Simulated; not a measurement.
# ZnSe (Stilleite): band edges against volume

How do the gap and the masses of ZnSe (Stilleite) follow its volume?

Calculated with an electronic-structure code; DFT r2SCAN, spin-orbit coupling, plane waves, PAW; PAW set soft_1.

**1. The starting structure**

The structure is cubic, space group F-43m (No. 216). The conventional cell has a = 5.668 Å, b = 5.668 Å, c = 5.668 Å, α = 90.00°, β = 90.00°, γ = 90.00°. Nearest to Zn lie 4 Se at 2.45 Å. Se has 4 Zn at 2.45 Å nearest. Farther neighbours and most contacts between anions are not listed.

Structure file:

```cif
data_structure
_symmetry_space_group_name_H-M 'F-43m'
_symmetry_Int_Tables_number 216
_cell_length_a 5.6676
_cell_length_b 5.6676
_cell_length_c 5.6676
_cell_angle_alpha 90.000
_cell_angle_beta 90.000
_cell_angle_gamma 90.000
_cell_volume 182.05
loop_
_atom_site_label
_atom_site_type_symbol
_atom_site_symmetry_multiplicity
_atom_site_Wyckoff_symbol
_atom_site_fract_x
_atom_site_fract_y
_atom_site_fract_z
_atom_site_occupancy
Zn1 Zn 4 a 0.00000 0.00000 0.00000 1
Se1 Se 4 c 0.25000 0.25000 0.25000 1
```

**2. Tight relaxation**

The runs that follow take small differences, which need a base closer to rest than an ordinary relaxation gives.

Input file input.yaml:

```yaml
crystal:
  lattice:
    - [0.0, 2.8338, 2.8338]
    - [2.8338, 0.0, 2.8338]
    - [2.8338, 2.8338, 0.0]
  atoms:
    - { symbol: Zn, position: [0.0, 0.0, 0.0] }
    - { symbol: Se, position: [0.75, 0.75, 0.75] }
kpoints:
  mp_grid: { grid: [6, 6, 6] }
hamiltonian:
  xc: r2scan
  pseudopotentials: { kind: paw_fr, paw: { folder: soft_1 } }
scf:
  occupations: { method: fixed }
output:
  forces: true
  stress: true
  eigenvalues: true
magnetization:
  noncollinear: true
  spin_orbit: true
relax:
  adjacent_minimum: "off"
  f_tol: 0.001
  max_steps: 60
  cell: { stress_tol: 0.01 }
```

Launch:

```console
> dft run input.yaml --threads 4 --pin off --max-ram 9216MiB --backend cpu --events-out ev --progress --plain --runs-dir out
```

Numbers of over 12 decimals in the logs are rounded to 6 here.

Log:

```text
Engine: dft, x86_64-unknown-linux-gnu
Pseudopotentials: kind: paw_fr
Pseudopotential: Zn, paw, valence charge 12, recommended cutoff 500 eV (meta_gga), soft_1/Zn.paw
Pseudopotential: Se, paw, valence charge 16, recommended cutoff 500 eV (meta_gga), soft_1/Se.paw
Functional definition: r2SCAN
  parameter k0 = 0.174
  parameter k1 = 0.065
  parameter a1 = 4.9479
[...]
--- Relaxed structure (2 steps of the walk, 2 accepted, 1 SCFs on fresh bases) ---
  F+E_penalty+E_count = -8799.99473220 eV   max|allowed force component| = 2.299e-17 eV/Å   (the final SCF, on the basis selected at the relaxed cell)
  cell:  # Å, volume = 45.4957 Å³
    - [0, 2.833437, 2.833437]
    - [2.833437, 0, 2.833437]
    - [2.833437, 2.833437, 0]
  atoms:
    - { symbol: Zn, position: [0, 0, 0] }
    - { symbol: Se, position: [0.75, 0.75, 0.75] }
[key lines of the parts left out:]
SCF converged after 6 iterations
Magnetization: |M| = 0.0000 μB,  M = (+0.0000, +0.0000, +0.0000) μB
Free energy (F): -8799.994732 eV
Fermi energy:    6.356276 eV
P = ⅓ Tr σ = -0.0069 GPa (-0.069 kbar)
```

Run time: 58 s. Hardware: 4 threads of Intel Xeon at 2.50GHz (Skylake/Cascade Lake), shared host; peak memory 0.72 GiB.

Little changed from the start: no atom moved by 0.005 Å and no cell edge by 0.1 %.

This step gave:

```yaml
free_energy: -8799.9947 eV
pressure: -0.006908 GPa
energy_per_atom: -4399.9974 eV
volume_per_atom: 22.75 Å³/atom
vbm_k: 0, 0, 0
cbm_k: 0, 0, 0
gap_on_the_ground_state_mesh: 1.739 eV
direct_gap_on_the_ground_state_mesh: 1.739 eV
```

**3. Cell, V/V0 = 1**

A self-consistent run at this geometry gives its density, potential and energy.

The unstrained member of the series.

input.yaml, the sections that differ from step 2:

```yaml
crystal:
  lattice:
    - [0.0, 2.8334372937, 2.8334372937]
    - [2.8334372937, 0.0, 2.8334372937]
    - [2.8334372937, 2.8334372937, 0.0]
  atoms:
    - { symbol: Zn, position: [0.0, 0.0, 0.0] }
    - { symbol: Se, position: [0.75, 0.75, 0.75] }
scf:
  occupations: { method: gaussian, width: 0.02 }
# kpoints, hamiltonian, output, magnetization: as in step 2
# relax: removed
```

Log:

```text
[...]
Crystal: 2 atoms, lattice volume = 45.496 Å³
Basis set: ecut = 500 eV, 1139 PW (Γ), exchange–correlation on 120×120×120 points (64 copies of the dense FFT grid, shifted against one another)
Bands: 36, of which v1, the nominal top of the filled ones, is band 28 counted from 1 (27 counted from 0)
[...]
k-point 0: bands = [... 24 lower, 6.3563, 6.3563, 6.3563, 6.3563, 8.0950, 8.0950, 12.4572, 12.4572, ... 4 higher]
  k-point 1: bands = [... 24 lower, 5.8645, 5.8645, 6.0903, 6.1024, 9.3003, 9.3003, 12.6045, 12.6045, ... 4 higher]
  k-point 2: bands = [... 24 lower, 5.4271, 5.4271, 5.6480, 5.6599, 9.4283, 9.4283, 13.1807, 13.1807, ... 4 higher]
  k-point 15: bands = [... 24 lower, 3.4469, 3.5839, 3.6701, 3.6744, 11.0620, 11.0833, 11.4575, 11.5532, ... 4 higher]
[key lines of the parts left out:]
SCF converged after 8 iterations
Magnetization: |M| = 0.0000 μB,  M = (+0.0000, +0.0000, +0.0000) μB
Free energy (F): -8799.994732 eV
Fermi energy:    7.225738 eV
P = ⅓ Tr σ = -0.0070 GPa (-0.070 kbar)
```

Elapsed: 25 s, on 4 threads; peak memory 0.69 GiB; 35 s of CPU time.

The pressure is -0.01 GPa.

The run ends at a pressure of -0.01 GPa.

**4. Band edges, V/V0 = 1**

Central differences along 13 directions give the curvature at each extremum. Two step lengths are used, which the caption names.

input.yaml, the sections that differ from step 3:

```yaml
scf:
  occupations: { method: gaussian, width: 0.01 }
  n_extra_bands: 16
output:
  eigenvalues: true
  eigenstates:
    kpoints:
      - [0.0, 0.0, 0.0]
      - [0.0, 0.003607644, 0.003607644]
      - [0.003607644, 0.0, 0.003607644]
      - [0.003607644, 0.003607644, 0.0]
      - [0.00255099, 0.00255099, 0.00510198]
      - [-0.00255099, 0.00255099, 0.0]
      - [0.00255099, 0.00510198, 0.00255099]
      - [-0.00255099, 0.0, 0.00255099]
      [... 98 more points cut here ...]
checkpoint:
  read: start.run
  write: ck
  compress: false
  write_wavefunctions: false
  write_every: 100000
# crystal, kpoints, hamiltonian, magnetization: as in step 3
```

Log:

```text
[...]
Crystal: 2 atoms, lattice volume = 45.496 Å³
Basis set: ecut = 500 eV, 1139 PW (Γ), exchange–correlation on 120×120×120 points (64 copies of the dense FFT grid, shifted against one another)
Bands: 44, of which v1, the nominal top of the filled ones, is band 28 counted from 1 (27 counted from 0)
Symmetry: 24 space group operations + 24 with time reversal
[...]
k-point 0: bands = [... 24 lower, 6.3563, 6.3563, 6.3563, 6.3563, 8.0950, 8.0950, 12.4572, 12.4572, ... 12 higher]
  k-point 1: bands = [... 24 lower, 5.8645, 5.8645, 6.0903, 6.1024, 9.3003, 9.3003, 12.6045, 12.6045, ... 12 higher]
  k-point 2: bands = [... 24 lower, 5.4271, 5.4271, 5.6480, 5.6599, 9.4283, 9.4283, 13.1807, 13.1807, ... 12 higher]
  k-point 15: bands = [... 24 lower, 3.4469, 3.5839, 3.6701, 3.6744, 11.0620, 11.0833, 11.4575, 11.5532, ... 12 higher]
[key lines of the parts left out:]
SCF converged after 3 iterations
Magnetization: |M| = 0.0000 μB,  M = (+0.0000, +0.0000, +0.0000) μB
Free energy (F): -8799.994732 eV
Fermi energy:    7.225682 eV
```

It took 42 s on 4 threads; peak memory 0.73 GiB; 1.9 min of CPU time.

Principal masses from central differences at 0.008 and 0.03 1/Å; none where several bands meet, where no mass tensor could be fitted or where the gap at the point is too small for a parabola. Band extrema:

```tsv
band	point	k1	k2	k3	valleys in the zone	degeneracy	E - E_VBM (eV)	direct gap there (eV)	m1 (m_e)	m2 (m_e)	m3 (m_e)	DOS mass of one valley (m_e)	conductivity mass (m_e)	non-parabolicity (1/eV)
conduction	Γ	0	0	0	1	2	1.739	1.739	0.123	0.123	0.123	0.123	0.123	-
valence	Γ	0	0	0	1	4	0	1.739	-	-	-	-	-	-
```

The gap is 1.739 eV.

**5. Cell, V/V0 = 0.98**

The volume is imposed; shape and ions relax where symmetry leaves them free.

The cell differs from the one that the last finished run ended in (a 4.007 → 3.980 Å, b 4.007 → 3.980 Å, c 4.007 → 3.980 Å).

input.yaml, the sections that differ from step 4:

```yaml
crystal:
  lattice:
    - [0.0, 2.814420363, 2.814420363]
    - [2.814420363, 0.0, 2.814420363]
    - [2.814420363, 2.814420363, 0.0]
  atoms:
    - { symbol: Zn, position: [0.0, 0.0, 0.0] }
    - { symbol: Se, position: [0.75, 0.75, 0.75] }
scf:
  occupations: { method: gaussian, width: 0.02 }
output:
  forces: true
  stress: true
  eigenvalues: true
# kpoints, hamiltonian, magnetization: as in step 4
# checkpoint: removed
```

Log:

```text
[...]
Crystal: 2 atoms, lattice volume = 44.586 Å³
Basis set: ecut = 500 eV, 1139 PW (Γ), exchange–correlation on 120×120×120 points (64 copies of the dense FFT grid, shifted against one another)
Bands: 36, of which v1, the nominal top of the filled ones, is band 28 counted from 1 (27 counted from 0)
[...]
k-point 0: bands = [... 24 lower, 6.6328, 6.6328, 6.6328, 6.6328, 8.4584, 8.4584, 12.7245, 12.7245, ... 4 higher]
  k-point 1: bands = [... 24 lower, 6.1310, 6.1310, 6.3568, 6.3694, 9.6532, 9.6532, 12.9053, 12.9053, ... 4 higher]
  k-point 2: bands = [... 24 lower, 5.6787, 5.6787, 5.8994, 5.9118, 9.7488, 9.7488, 13.4584, 13.4584, ... 4 higher]
  k-point 15: bands = [... 24 lower, 3.6393, 3.7733, 3.8560, 3.8591, 11.3244, 11.3454, 11.7801, 11.8734, ... 4 higher]
[key lines of the parts left out:]
SCF converged after 8 iterations
Magnetization: |M| = 0.0000 μB,  M = (+0.0000, +0.0000, +0.0000) μB
Free energy (F): -8799.990958 eV
Fermi energy:    7.545663 eV
P = ⅓ Tr σ = 1.3685 GPa (13.685 kbar)
```

Elapsed: 22 s, on 4 threads; peak memory 0.69 GiB.

The pressure is 1.37 GPa.

The run ends at a pressure of 1.37 GPa.

**6. Band edges, V/V0 = 0.98**

input.yaml, the sections that differ from step 5:

```yaml
scf:
  occupations: { method: gaussian, width: 0.01 }
  n_extra_bands: 16
output:
  eigenvalues: true
  eigenstates:
    kpoints:
      - [0.0, 0.0, 0.0]
      - [0.0, 0.003583431, 0.003583431]
      - [0.003583431, 0.0, 0.003583431]
      - [0.003583431, 0.003583431, 0.0]
      - [0.002533869, 0.002533869, 0.005067737]
      - [-0.002533869, 0.002533869, 0.0]
      - [0.002533869, 0.005067737, 0.002533869]
      - [-0.002533869, 0.0, 0.002533869]
      [... 98 more points cut here ...]
checkpoint:
  read: start.run
  write: ck
  compress: false
  write_wavefunctions: false
  write_every: 100000
# crystal, kpoints, hamiltonian, magnetization: as in step 5
```

Log:

```text
[...]
Crystal: 2 atoms, lattice volume = 44.586 Å³
Basis set: ecut = 500 eV, 1139 PW (Γ), exchange–correlation on 120×120×120 points (64 copies of the dense FFT grid, shifted against one another)
Bands: 44, of which v1, the nominal top of the filled ones, is band 28 counted from 1 (27 counted from 0)
Symmetry: 24 space group operations + 24 with time reversal
[...]
k-point 0: bands = [... 24 lower, 6.6328, 6.6328, 6.6328, 6.6328, 8.4584, 8.4584, 12.7244, 12.7244, ... 12 higher]
  k-point 1: bands = [... 24 lower, 6.1310, 6.1310, 6.3568, 6.3694, 9.6533, 9.6533, 12.9053, 12.9053, ... 12 higher]
  k-point 2: bands = [... 24 lower, 5.6787, 5.6787, 5.8994, 5.9118, 9.7488, 9.7488, 13.4584, 13.4584, ... 12 higher]
  k-point 15: bands = [... 24 lower, 3.6393, 3.7733, 3.8560, 3.8591, 11.3244, 11.3454, 11.7801, 11.8734, ... 12 higher]
[key lines of the parts left out:]
SCF converged after 3 iterations
Magnetization: |M| = 0.0000 μB,  M = (+0.0000, +0.0000, +0.0000) μB
Free energy (F): -8799.990958 eV
Fermi energy:    7.545610 eV
```

It took 45 s on 4 threads; peak memory 0.73 GiB.

Principal masses from central differences at 0.008 and 0.03 1/Å; none where several bands meet, where no mass tensor could be fitted or where the gap at the point is too small for a parabola. Band extrema:

```tsv
band	point	k1	k2	k3	valleys in the zone	degeneracy	E - E_VBM (eV)	direct gap there (eV)	m1 (m_e)	m2 (m_e)	m3 (m_e)	DOS mass of one valley (m_e)	conductivity mass (m_e)	non-parabolicity (1/eV)
conduction	Γ	0	0	0	1	2	1.826	1.826	0.126	0.126	0.126	0.126	0.126	-
valence	Γ	0	0	0	1	4	0	1.826	-	-	-	-	-	-
```

The gap is 1.826 eV, +87 meV against the first member of the series.

**7. Cell, V/V0 = 1.02**

The cell differs from the one that the last finished run ended in (a 3.980 → 4.034 Å, b 3.980 → 4.034 Å, c 3.980 → 4.034 Å).

input.yaml, the sections that differ from step 6:

```yaml
crystal:
  lattice:
    - [0.0, 2.8522023259, 2.8522023259]
    - [2.8522023259, 0.0, 2.8522023259]
    - [2.8522023259, 2.8522023259, 0.0]
  atoms:
    - { symbol: Zn, position: [0.0, 0.0, 0.0] }
    - { symbol: Se, position: [0.75, 0.75, 0.75] }
scf:
  occupations: { method: gaussian, width: 0.02 }
output:
  forces: true
  stress: true
  eigenvalues: true
# kpoints, hamiltonian, magnetization: as in step 6
# checkpoint: removed
```

Log:

```text
[...]
Crystal: 2 atoms, lattice volume = 46.406 Å³
Basis set: ecut = 500 eV, 1243 PW (Γ), exchange–correlation on 120×120×120 points (64 copies of the dense FFT grid, shifted against one another)
Bands: 36, of which v1, the nominal top of the filled ones, is band 28 counted from 1 (27 counted from 0)
[...]
k-point 0: bands = [... 24 lower, 6.0914, 6.0914, 6.0914, 6.0914, 7.7462, 7.7462, 12.1996, 12.1996, ... 4 higher]
  k-point 1: bands = [... 24 lower, 5.6092, 5.6092, 5.8350, 5.8466, 8.9607, 8.9607, 12.3159, 12.3159, ... 4 higher]
  k-point 2: bands = [... 24 lower, 5.1859, 5.1859, 5.4070, 5.4184, 9.1196, 9.1196, 12.9132, 12.9132, ... 4 higher]
  k-point 15: bands = [... 24 lower, 3.2624, 3.4021, 3.4918, 3.4972, 10.8097, 10.8314, 11.1449, 11.2427, ... 4 higher]
[key lines of the parts left out:]
SCF converged after 8 iterations
Magnetization: |M| = 0.0000 μB,  M = (+0.0000, +0.0000, +0.0000) μB
Free energy (F): -8799.991144 eV
Fermi energy:    6.918901 eV
P = ⅓ Tr σ = -1.2418 GPa (-12.418 kbar)
```

Run time: 25 s. Hardware: 4 threads; peak memory 0.71 GiB.

The pressure is -1.24 GPa.

The run ends at a pressure of -1.24 GPa.

**8. Band edges, V/V0 = 1.02**

input.yaml, the sections that differ from step 7:

```yaml
scf:
  occupations: { method: gaussian, width: 0.01 }
  n_extra_bands: 16
output:
  eigenvalues: true
  eigenstates:
    kpoints:
      - [0.0, 0.0, 0.0]
      - [0.0, 0.003631537, 0.003631537]
      - [0.003631537, 0.0, 0.003631537]
      - [0.003631537, 0.003631537, 0.0]
      - [0.002567884, 0.002567884, 0.005135769]
      - [-0.002567884, 0.002567884, 0.0]
      - [0.002567884, 0.005135769, 0.002567884]
      - [-0.002567884, 0.0, 0.002567884]
      [... 98 more points cut here ...]
checkpoint:
  read: start.run
  write: ck
  compress: false
  write_wavefunctions: false
  write_every: 100000
# crystal, kpoints, hamiltonian, magnetization: as in step 7
```

Log:

```text
[...]
Crystal: 2 atoms, lattice volume = 46.406 Å³
Basis set: ecut = 500 eV, 1243 PW (Γ), exchange–correlation on 120×120×120 points (64 copies of the dense FFT grid, shifted against one another)
Bands: 44, of which v1, the nominal top of the filled ones, is band 28 counted from 1 (27 counted from 0)
Symmetry: 24 space group operations + 24 with time reversal
[...]
k-point 0: bands = [... 24 lower, 6.0914, 6.0914, 6.0914, 6.0914, 7.7462, 7.7462, 12.1996, 12.1996, ... 12 higher]
  k-point 1: bands = [... 24 lower, 5.6092, 5.6092, 5.8350, 5.8466, 8.9607, 8.9607, 12.3159, 12.3159, ... 12 higher]
  k-point 2: bands = [... 24 lower, 5.1859, 5.1859, 5.4070, 5.4184, 9.1196, 9.1196, 12.9132, 12.9132, ... 12 higher]
  k-point 15: bands = [... 24 lower, 3.2624, 3.4021, 3.4918, 3.4972, 10.8097, 10.8314, 11.1449, 11.2427, ... 12 higher]
[key lines of the parts left out:]
SCF converged after 3 iterations
Magnetization: |M| = 0.0000 μB,  M = (+0.0000, +0.0000, +0.0000) μB
Free energy (F): -8799.991144 eV
Fermi energy:    6.918849 eV
```

Elapsed: 50 s, on 4 threads; peak memory 0.75 GiB; 2.3 min of CPU time.

Principal masses from central differences at 0.008 and 0.03 1/Å; none where several bands meet, where no mass tensor could be fitted or where the gap at the point is too small for a parabola. Band extrema:

```tsv
band	point	k1	k2	k3	valleys in the zone	degeneracy	E - E_VBM (eV)	direct gap there (eV)	m1 (m_e)	m2 (m_e)	m3 (m_e)	DOS mass of one valley (m_e)	conductivity mass (m_e)	non-parabolicity (1/eV)
conduction	Γ	0	0	0	1	2	1.655	1.655	0.12	0.12	0.12	0.12	0.12	0.6
valence	Γ	0	0	0	1	4	0	1.655	-	-	-	-	-	-
```

The gap is 1.655 eV, -84 meV against the first member of the series.

**9. Cell, V/V0 = 0.96**

The cell differs from the one that the last finished run ended in (a 4.034 → 3.953 Å, b 4.034 → 3.953 Å, c 4.034 → 3.953 Å).

input.yaml, the sections that differ from step 8:

```yaml
crystal:
  lattice:
    - [0.0, 2.7951429062, 2.7951429062]
    - [2.7951429062, 0.0, 2.7951429062]
    - [2.7951429062, 2.7951429062, 0.0]
  atoms:
    - { symbol: Zn, position: [0.0, 0.0, 0.0] }
    - { symbol: Se, position: [0.75, 0.75, 0.75] }
scf:
  occupations: { method: gaussian, width: 0.02 }
output:
  forces: true
  stress: true
  eigenvalues: true
# kpoints, hamiltonian, magnetization: as in step 8
# checkpoint: removed
```

Log:

```text
[...]
Crystal: 2 atoms, lattice volume = 43.676 Å³
Basis set: ecut = 500 eV, 1067 PW (Γ), exchange–correlation on 120×120×120 points (64 copies of the dense FFT grid, shifted against one another)
Bands: 36, of which v1, the nominal top of the filled ones, is band 28 counted from 1 (27 counted from 0)
[...]
k-point 1: bands = [... 24 lower, 6.4093, 6.4093, 6.6351, 6.6483, 10.0200, 10.0200, 13.2193, 13.2193, ... 4 higher]
  k-point 2: bands = [... 24 lower, 5.9414, 5.9414, 6.1620, 6.1749, 10.0819, 10.0819, 13.7468, 13.7468, ... 4 higher]
  k-point 15: bands = [... 24 lower, 3.8399, 3.9706, 4.0501, 4.0519, 11.5974, 11.6184, 12.1132, 12.2037, ... 4 higher]
[key lines of the parts left out:]
SCF converged after 8 iterations
Magnetization: |M| = 0.0000 μB,  M = (+0.0000, +0.0000, +0.0000) μB
Free energy (F): -8799.978918 eV
Fermi energy:    7.879561 eV
P = ⅓ Tr σ = 2.9005 GPa (29.005 kbar)
```

Run time: 27 s. Hardware: 4 threads; peak memory 0.69 GiB; 36 s of CPU time.

The pressure is 2.90 GPa.

The run ends at a pressure of 2.90 GPa.

**10. Band edges, V/V0 = 0.96**

input.yaml, the sections that differ from step 9:

```yaml
scf:
  occupations: { method: gaussian, width: 0.01 }
  n_extra_bands: 16
output:
  eigenvalues: true
  eigenstates:
    kpoints:
      - [0.0, 0.0, 0.0]
      - [0.0, 0.003558886, 0.003558886]
      - [0.003558886, 0.0, 0.003558886]
      - [0.003558886, 0.003558886, 0.0]
      - [0.002516513, 0.002516513, 0.005033026]
      - [-0.002516513, 0.002516513, 0.0]
      - [0.002516513, 0.005033026, 0.002516513]
      - [-0.002516513, 0.0, 0.002516513]
      [... 98 more points cut here ...]
checkpoint:
  read: start.run
  write: ck
  compress: false
  write_wavefunctions: false
  write_every: 100000
# crystal, kpoints, hamiltonian, magnetization: as in step 9
```

Log:

```text
[...]
Crystal: 2 atoms, lattice volume = 43.676 Å³
Basis set: ecut = 500 eV, 1067 PW (Γ), exchange–correlation on 120×120×120 points (64 copies of the dense FFT grid, shifted against one another)
Bands: 44, of which v1, the nominal top of the filled ones, is band 28 counted from 1 (27 counted from 0)
Symmetry: 24 space group operations + 24 with time reversal
[...]
k-point 0: bands = [... 24 lower, 6.9218, 6.9218, 6.9218, 6.9218, 8.8372, 8.8372, 13.0022, 13.0022, ... 12 higher]
  k-point 1: bands = [... 24 lower, 6.4093, 6.4093, 6.6351, 6.6483, 10.0200, 10.0200, 13.2193, 13.2193, ... 12 higher]
  k-point 2: bands = [... 24 lower, 5.9414, 5.9414, 6.1620, 6.1749, 10.0819, 10.0819, 13.7468, 13.7468, ... 12 higher]
  k-point 15: bands = [... 24 lower, 3.8399, 3.9706, 4.0501, 4.0519, 11.5974, 11.6184, 12.1132, 12.2037, ... 12 higher]
[key lines of the parts left out:]
SCF converged after 3 iterations
Magnetization: |M| = 0.0000 μB,  M = (+0.0000, +0.0000, +0.0000) μB
Free energy (F): -8799.978918 eV
Fermi energy:    7.879513 eV
```

It took 41 s on 4 threads; peak memory 0.72 GiB; 1.9 min of CPU time.

Principal masses from central differences at 0.008 and 0.03 1/Å; none where several bands meet, where no mass tensor could be fitted or where the gap at the point is too small for a parabola. Band extrema:

```tsv
band	point	k1	k2	k3	valleys in the zone	degeneracy	E - E_VBM (eV)	direct gap there (eV)	m1 (m_e)	m2 (m_e)	m3 (m_e)	DOS mass of one valley (m_e)	conductivity mass (m_e)	non-parabolicity (1/eV)
conduction	Γ	0	0	0	1	2	1.915	1.915	0.129	0.129	0.129	0.129	0.129	-
valence	Γ	0	0	0	1	4	0	1.915	-	-	-	-	-	-
```

The gap is 1.915 eV, +177 meV against the first member of the series.

(Continued in part 2 of 3.)

[Launcher and loader lines and one remark on files are left out of these logs.]

[Logs are printed without paths, hosts, clocks, repeated set-up lines and the standing remarks that a program may print on its own settings, such as how far it seeks lower states.]

[Hosts, paths, dates, database ids (printed as entryN), source tags and the programs' standing remarks are cut or masked in the printed files.]
